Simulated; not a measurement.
# Magnetic state of BaIrO3 from several starts, part 2 of 3

Does BaIrO3 prefer parallel or opposed moments?

Plane-wave spin-polarised DFT; first run at PBEsol with U = 2 eV on Ir d; each input names its own settings.

So far, largest site moment (μB): step 2 (order 1, typed as ferro ++++++) 0.175.

## 3. Start 2: antiferro ++−−−+

Level of this step: PBEsol with U = 2 eV on Ir d; plane-wave spin-polarised DFT, collinear, default PAW files, self-consistent single point.

Now an order with opposed moments, at the same cutoff and smearing.

The shells start from the occupation matrices of the lowest run so far, in the hope that the orders share one orbital state.

Contents of input.yaml:

```yaml
crystal:
  lattice:
    - [5.0628900616, -2.89622232, 0.0]
    - [5.0628900616, 2.89622232, 0.0]
    - [-3.4665001646, 0.0, 14.5675818068]
  atoms:
    - { symbol: Ba, position: [0.76975939, 0.76975939, 0.24907709] }
    - { symbol: Ba, position: [0.23024061, 0.23024061, 0.75092291] }
    - { symbol: Ba, position: [0.36606366, 0.36606366, 0.07416214] }
    - { symbol: Ba, position: [0.63393634, 0.63393634, 0.92583786] }
    - { symbol: Ba, position: [0.14721955, 0.14721955, 0.4234842] }
    - { symbol: Ba, position: [0.85278045, 0.85278045, 0.5765158] }
    - { symbol: Ir, position: [0.0766914, 0.0766914, 0.17448622], spin: 1.0 }
    - { symbol: Ir, position: [0.9233086, 0.9233086, 0.82551378], spin: 1.0 }
    - { symbol: Ir, position: [0.0, 0.0, 0.0], spin: -1.0 }
    - { symbol: Ir, position: [0.46179753, 0.46179753, 0.32570752], spin: -1.0 }
    - { symbol: Ir, position: [0.53820247, 0.53820247, 0.67429248], spin: -1.0 }
    - { symbol: Ir, position: [0.5, 0.5, 0.5], spin: 1.0 }
    - { symbol: O, position: [0.28325344, 0.28325344, 0.23066372] }
    - { symbol: O, position: [0.71674656, 0.71674656, 0.76933628] }
    - { symbol: O, position: [0.29386495, 0.79579779, 0.26120059] }
    - { symbol: O, position: [0.20420221, 0.70613505, 0.73879941] }
    - { symbol: O, position: [0.70613505, 0.20420221, 0.73879941] }
    - { symbol: O, position: [0.79579779, 0.29386495, 0.26120059] }
    - { symbol: O, position: [0.8845152, 0.8845152, 0.09551532] }
    - { symbol: O, position: [0.1154848, 0.1154848, 0.90448468] }
    - { symbol: O, position: [0.35361223, 0.87335655, 0.08392461] }
    - { symbol: O, position: [0.12664345, 0.64638777, 0.91607539] }
    - { symbol: O, position: [0.64638777, 0.12664345, 0.91607539] }
    - { symbol: O, position: [0.87335655, 0.35361223, 0.08392461] }
    - { symbol: O, position: [0.6297733, 0.16455275, 0.40679417] }
    - { symbol: O, position: [0.83544725, 0.3702267, 0.59320583] }
    - { symbol: O, position: [0.3702267, 0.83544725, 0.59320583] }
    - { symbol: O, position: [0.16455275, 0.6297733, 0.40679417] }
    - { symbol: O, position: [0.64178671, 0.64178671, 0.42298494] }
    - { symbol: O, position: [0.35821329, 0.35821329, 0.57701506] }
magnetization:
  spin_polarized: true
kpoints:
  mp_grid: { grid: [6, 6, 2] }
hamiltonian:
  xc: pbesol
  hubbard:
    occupation_matrices:
      a6_more:
        matrix:
          - [0.7927, -0.0353, 0.0, 0.0353, 0.0]
          - [-0.0353, 0.6927, 0.0, 0.2594, 0.0]
          - [0.0, 0.0, 0.5893, 0.0, -0.2316]
          - [0.0353, 0.2594, 0.0, 0.749, 0.0]
          - [0.0, 0.0, -0.2316, 0.0, 0.8461]
      a6_less:
        matrix:
          - [0.7819, -0.0428, 0.0, 0.0262, 0.0]
          - [-0.0428, 0.6647, 0.0, 0.2196, 0.0]
          - [0.0, 0.0, 0.5631, 0.0, -0.1961]
          - [0.0262, 0.2196, 0.0, 0.6842, 0.0]
          - [0.0, 0.0, -0.1961, 0.0, 0.7878]
      a7_more:
        matrix:
          - [0.7927, -0.0353, 0.0, 0.0353, 0.0]
          - [-0.0353, 0.6927, 0.0, 0.2594, 0.0]
          - [0.0, 0.0, 0.5893, 0.0, -0.2316]
          - [0.0353, 0.2594, 0.0, 0.749, 0.0]
          - [0.0, 0.0, -0.2316, 0.0, 0.8461]
      a7_less:
        matrix:
          - [0.7819, -0.0428, 0.0, 0.0262, 0.0]
          - [-0.0428, 0.6647, 0.0, 0.2196, 0.0]
          - [0.0, 0.0, 0.5631, 0.0, -0.1961]
          - [0.0262, 0.2196, 0.0, 0.6842, 0.0]
          - [0.0, 0.0, -0.1961, 0.0, 0.7878]
      a8_more:
        matrix:
          - [0.6945, -0.0039, 0.0, -0.028, 0.0]
          - [-0.0039, 0.6134, 0.0, -0.2284, 0.0]
          - [0.0, 0.0, 0.6706, 0.0, 0.2474]
          - [-0.028, -0.2284, 0.0, 0.8457, 0.0]
          - [0.0, 0.0, 0.2474, 0.0, 0.7911]
      a8_less:
        matrix:
          - [0.708, -0.0022, 0.0, -0.0346, 0.0]
          - [-0.0022, 0.6142, 0.0, -0.2242, 0.0]
          - [0.0, 0.0, 0.6684, 0.0, 0.2366]
          - [-0.0346, -0.2242, 0.0, 0.8271, 0.0]
          - [0.0, 0.0, 0.2366, 0.0, 0.7663]
      a9_more:
        matrix:
          - [0.7951, 0.0429, 0.0, -0.0415, 0.0]
          - [0.0429, 0.5958, 0.0, 0.2218, 0.0]
          - [0.0, 0.0, 0.697, 0.0, -0.2635]
          - [-0.0415, 0.2218, 0.0, 0.8555, 0.0]
          - [0.0, 0.0, -0.2635, 0.0, 0.7358]
      a9_less:
        matrix:
          - [0.7839, 0.0456, 0.0, -0.0369, 0.0]
          - [0.0456, 0.5548, 0.0, 0.1598, 0.0]
          - [0.0, 0.0, 0.6802, 0.0, -0.2424]
          - [-0.0369, 0.1598, 0.0, 0.7429, 0.0]
          - [0.0, 0.0, -0.2424, 0.0, 0.7009]
      a10_more:
        matrix:
          - [0.7951, 0.0429, 0.0, -0.0415, 0.0]
          - [0.0429, 0.5958, 0.0, 0.2218, 0.0]
          - [0.0, 0.0, 0.697, 0.0, -0.2635]
          - [-0.0415, 0.2218, 0.0, 0.8555, 0.0]
          - [0.0, 0.0, -0.2635, 0.0, 0.7358]
      a10_less:
        matrix:
          - [0.7839, 0.0456, 0.0, -0.0369, 0.0]
          - [0.0456, 0.5548, 0.0, 0.1598, 0.0]
          - [0.0, 0.0, 0.6802, 0.0, -0.2424]
          - [-0.0369, 0.1598, 0.0, 0.7429, 0.0]
          - [0.0, 0.0, -0.2424, 0.0, 0.7009]
      a11_more:
        matrix:
          - [0.6924, -0.0019, 0.0, 0.0496, 0.0]
          - [-0.0019, 0.6766, 0.0, -0.2424, 0.0]
          - [0.0, 0.0, 0.6078, 0.0, 0.2268]
          - [0.0496, -0.2424, 0.0, 0.7868, 0.0]
          - [0.0, 0.0, 0.2268, 0.0, 0.8519]
      a11_less:
        matrix:
          - [0.7015, 0.0049, 0.0, 0.0394, 0.0]
          - [0.0049, 0.6757, 0.0, -0.229, 0.0]
          - [0.0, 0.0, 0.6088, 0.0, 0.2238]
          - [0.0394, -0.229, 0.0, 0.7485, 0.0]
          - [0.0, 0.0, 0.2238, 0.0, 0.84]
    sites:
      - { site: 6, l: d, u_eff: 2.0, starting_ns: [{ spin: up, occupation_matrix: a6_more }, { spin: down, occupation_matrix: a6_less }] }
      - { site: 7, l: d, u_eff: 2.0, starting_ns: [{ spin: up, occupation_matrix: a7_more }, { spin: down, occupation_matrix: a7_less }] }
      - { site: 8, l: d, u_eff: 2.0, starting_ns: [{ spin: up, occupation_matrix: a8_less }, { spin: down, occupation_matrix: a8_more }] }
      - { site: 9, l: d, u_eff: 2.0, starting_ns: [{ spin: up, occupation_matrix: a9_less }, { spin: down, occupation_matrix: a9_more }] }
      - { site: 10, l: d, u_eff: 2.0, starting_ns: [{ spin: up, occupation_matrix: a10_less }, { spin: down, occupation_matrix: a10_more }] }
      - { site: 11, l: d, u_eff: 2.0, starting_ns: [{ spin: up, occupation_matrix: a11_more }, { spin: down, occupation_matrix: a11_less }] }
    projectors: ortho-atomic
scf:
  occupations: { method: fermi_dirac, width: 0.05 }
  lower_state_search: "off"
checkpoint:
  write: ground.run
  compress: false
  write_wavefunctions: false
  write_every: 100000
```

Started as:

```sh
$ dft run input.yaml --threads 32 --pin off --max-ram 92160MiB --backend cuda --events-out ev --progress --plain --runs-dir out --max-vram 78GiB
```

Numbers of over 12 decimals in the logs are rounded to 6 here.

Output:

```text
[...]
Crystal: 30 atoms, lattice volume = 427.216 Å³
Basis set: ecut = 420 eV, 8365 PW (Γ)
Bands: 168, of which v1, the nominal top of the filled ones, is band 135 counted from 1 (134 counted from 0)
Symmetry: 4 space group operations
[...]
k-points: 26 of 72
[...]
Starting moments: Σ|m| = 6 μB on 6 of 30 sites
Starting magnetic order: compensated ferrimagnet; no operation exchanges its spin sublattices
[...]
SCF iter   1: F=—  HF=-116070.042752 eV  |F-HF|=—  |Δ(HF+E_count)|=         —  Δρ=4.96e-2 (↑4.96e-2 ↓4.94e-2)  dr2=3.60e1  dr2_m=1.98e0  M=-0.616 μB ∫|m|=1.800 μB  β_m=0.30  ethr=3.10e-3  ⟨swp⟩=5.8  Hψ=34771  notcnv=0  defer=922
[...]
SCF iter   2: F=—  HF=-116065.672443 eV  |F-HF|=—  |Δ(HF+E_count)|=    4.37e0  Δρ=3.41e-2 (↑3.41e-2 ↓3.38e-2)  dr2=1.91e1  dr2_m=1.10e0  M=-0.533 μB ∫|m|=1.484 μB  β_m=0.30  ethr=3.10e-3  ⟨swp⟩=2.4  Hψ=12227  notcnv=0  defer=1257
[...]
SCF iter   7: F=—  HF=-116060.275491 eV  |F-HF|=—  |Δ(HF+E_count)|=   2.06e-2  Δρ=4.26e-3 (↑4.26e-3 ↓4.20e-3)  dr2=1.41e-2  dr2_m=6.79e-2  M=-0.753 μB ∫|m|=0.926 μB  β_m=0.30  ethr=2.02e-5  ⟨swp⟩=2.2  Hψ=14231  notcnv=0  defer=1318
[...]
SCF iter  12: F=—  HF=-116060.321953 eV  |F-HF|=—  |Δ(HF+E_count)|=   1.20e-3  Δρ=6.16e-4 (↑6.16e-4 ↓4.55e-4)  dr2=2.92e-3  dr2_m=4.24e-4  M=-1.922 μB ∫|m|=2.019 μB  β_m=0.81  ethr=8.44e-7  ⟨swp⟩=2.1  Hψ=14625  notcnv=0  defer=1317
[...]
SCF iter  22: F=-116060.321866 eV  HF=-116060.321866 eV  |F-HF|=1.52e-8  |Δ(HF+E_count)|=   5.08e-9  Δρ=5.70e-7 (↑5.70e-7 ↓5.40e-7)  dr2=1.65e-8  dr2_m=4.24e-10  M=-1.870 μB ∫|m|=1.963 μB  ethr=1.19e-11  ⟨swp⟩=1.9  Hψ=21925  notcnv=0
WARN: the starting moments were not kept: 3 of 6 ended reversed and 3 kept their direction, counting a site from 0.1 of the cell's largest site moment. The largest reversed, site 6 (counted from 0, in the order of the report's site_moments_mub), started with +1.0 μB and closes at -1.5e-1 μB in its sphere. The starting moments cancel, and the net magnetisation is 1.9e0 μB in size, over 0.1 of its absolute magnetisatio [...]
SCF 1 converged in 22 iterations: F = -116060.321866 eV  dr2 = 1.65e-8
[...]
SCF converged after 22 iterations
Magnetization: -1.8701 μB (134.0650 up, 135.9350 down)
Absolute magnetization: 1.9651 μB (∫|ρ↑−ρ↓|, with the PAW one-centre terms)
[...]
Per-site moments (μB) at R_I (Å): [(-0.00288293, 1.131559), (-0.00288293, 1.131559), (-0.00190543, 1.099524), (-0.00190543, 1.099524), (-0.00243328, 1.135381), (-0.00243328, 1.135381), (-0.151946, 0.831671), (-0.151946, 0.831671), (-0.027315, 0.841932), (-0.175059, 0.833825), (-0.175059, 0.833825), (-0.035553, 0.841117), (-0.049900, 0.835529), (-0.049900, 0.835529), (-0.082525, 0.831671 [...]
Free energy (F): -116060.321866 eV
[...]
Internal energy: -116060.220681 eV  (E = F + TS)
E sigma→0 (E₀):  -116060.271274 eV
Entropy (-TS):   -0.101185 eV (-3.373 meV/atom)
Fermi energy:    11.917434 eV
[...]
--- Specified on-site occupations, and those of the state reported ---
  electrons in the specified blocks: 42.9761 specified, 42.9760 found
  site 6 (l=d) ↓: largest change of an orbital's occupation 0.0920; electrons 3.4817 specified, 3.6698 found; spectral distance 0.1193
[...]
site 6 (l=d) ↑: largest change of an orbital's occupation 0.0919; electrons 3.6698 specified, 3.4817 found; spectral distance 0.1193
[...]
and 4 further, of a largest change up to 0.0001
Occupation matrices written to <dir>
```

The job ended after 3.8 s (1 × NVIDIA GB200 with 32 threads of Arm Neoverse V2, shared host; peak memory 1.6 GiB).

Site moment by element, in μB:

```
element  atoms    mean  spread (r.m.s.)   least  largest
     Ba      6  -0.002            0.000  -0.003   -0.002
     Ir      6  -0.119            0.063  -0.175   -0.027
      O     18  -0.044            0.022  -0.083   -0.017
```

The atoms farthest from the mean of their element:

```
atom         x, y, z (Å)  site moment (μB)
 Ir9    0.00, 0.00, 0.00            -0.027
Ir12    3.33, 0.00, 7.28            -0.036
Ir11    3.11, 0.00, 9.82            -0.175
Ir10    3.55, 0.00, 4.74            -0.175
 O15    4.61, 1.45, 3.81            -0.083
 O16   2.05, 1.45, 10.76            -0.083
 O18   4.61, -1.45, 3.81            -0.083
 O17  2.05, -1.45, 10.76            -0.083
```

The run ends ferromagnetic, with moments up to 0.175 μB; some typed moments turned over.

## 4. Order 3, typed as antiferro ++−+−−

The density is converged from the given moments; the state reached depends on that start.

The shells start from the occupation matrices of the lowest run so far, in the hope that the orders share one orbital state.

input.yaml: that of step 3 with these lines changed.

```diff
@@ -15,5 +15,5 @@
     - { symbol: Ir, position: [0.0, 0.0, 0.0], spin: -1.0 }
-    - { symbol: Ir, position: [0.46179753, 0.46179753, 0.32570752], spin: -1.0 }
+    - { symbol: Ir, position: [0.46179753, 0.46179753, 0.32570752], spin: 1.0 }
     - { symbol: Ir, position: [0.53820247, 0.53820247, 0.67429248], spin: -1.0 }
-    - { symbol: Ir, position: [0.5, 0.5, 0.5], spin: 1.0 }
+    - { symbol: Ir, position: [0.5, 0.5, 0.5], spin: -1.0 }
     - { symbol: O, position: [0.28325344, 0.28325344, 0.23066372] }
@@ -132,5 +132,5 @@
       - { site: 8, l: d, u_eff: 2.0, starting_ns: [{ spin: up, occupation_matrix: a8_less }, { spin: down, occupation_matrix: a8_more }] }
-      - { site: 9, l: d, u_eff: 2.0, starting_ns: [{ spin: up, occupation_matrix: a9_less }, { spin: down, occupation_matrix: a9_more }] }
+      - { site: 9, l: d, u_eff: 2.0, starting_ns: [{ spin: up, occupation_matrix: a9_more }, { spin: down, occupation_matrix: a9_less }] }
       - { site: 10, l: d, u_eff: 2.0, starting_ns: [{ spin: up, occupation_matrix: a10_less }, { spin: down, occupation_matrix: a10_more }] }
-      - { site: 11, l: d, u_eff: 2.0, starting_ns: [{ spin: up, occupation_matrix: a11_more }, { spin: down, occupation_matrix: a11_less }] }
+      - { site: 11, l: d, u_eff: 2.0, starting_ns: [{ spin: up, occupation_matrix: a11_less }, { spin: down, occupation_matrix: a11_more }] }
     projectors: ortho-atomic
```

Output:

```text
[...]
Crystal: 30 atoms, lattice volume = 427.216 Å³
Basis set: ecut = 420 eV, 8365 PW (Γ)
Bands: 168, of which v1, the nominal top of the filled ones, is band 135 counted from 1 (134 counted from 0)
Symmetry: 2 space group operations
[...]
k-points: 26 of 72 (time reversal used)
[...]
Free energy (F): -116060.325560 eV
[...]
Internal energy: -116060.222363 eV  (E = F + TS)
E sigma→0 (E₀):  -116060.273962 eV
Entropy (-TS):   -0.103198 eV (-3.440 meV/atom)
Fermi energy:    11.924126 eV
[...]
--- Specified on-site occupations, and those of the state reported ---
  electrons in the specified blocks: 42.9761 specified, 42.9742 found
[...]
and 4 further, of a largest change up to 0.0227
Occupation matrices written to <dir>
[key lines of the parts left out:]
SCF converged after 25 iterations
Magnetization: 0.0001 μB (135.0000 up, 135.0000 down)
```

Wall time 5.7 s (1 × NVIDIA GB200 with 32 threads); peak memory 1.6 GiB.

Site moment by element, in μB:

```
element  atoms   mean  spread (r.m.s.)   least  largest
     Ba      6  0.000            0.003  -0.003    0.003
     Ir      6  0.000            0.175  -0.228    0.228
      O     18  0.000            0.054  -0.096    0.096
```

The atoms farthest from the mean of their element:

```
atom         x, y, z (Å)  site moment (μB)
Ir10    3.55, 0.00, 4.74             0.228
Ir11    3.11, 0.00, 9.82            -0.228
 Ir8   6.49, 0.00, 12.03            -0.199
 Ir7    0.17, 0.00, 2.54             0.199
 O15    4.61, 1.45, 3.81             0.096
 O18   4.61, -1.45, 3.81             0.096
 O17  2.05, -1.45, 10.76            -0.096
 O16   2.05, 1.45, 10.76            -0.096
```

The run ends antiferromagnetic, with moments up to 0.228 μB; some typed moments turned over, 0.123 meV an atom below the first run in free energy.

(Part 2 of 3 ends here.)

[Logs and program files are shortened in this print: banners, set-up blocks, solver, clock and traceback lines can be left out without a mark of their own.]

[Logs are printed without paths, hosts, clocks, repeated set-up lines and the standing remarks that a program may print on its own settings, such as how far it seeks lower states.]

[Hosts, paths, dates, database ids (printed as entryN), source tags and the programs' standing remarks are cut or masked in the printed files.]

[Where a cell is said to come from a database of computed structures, the database is the Materials Project.]
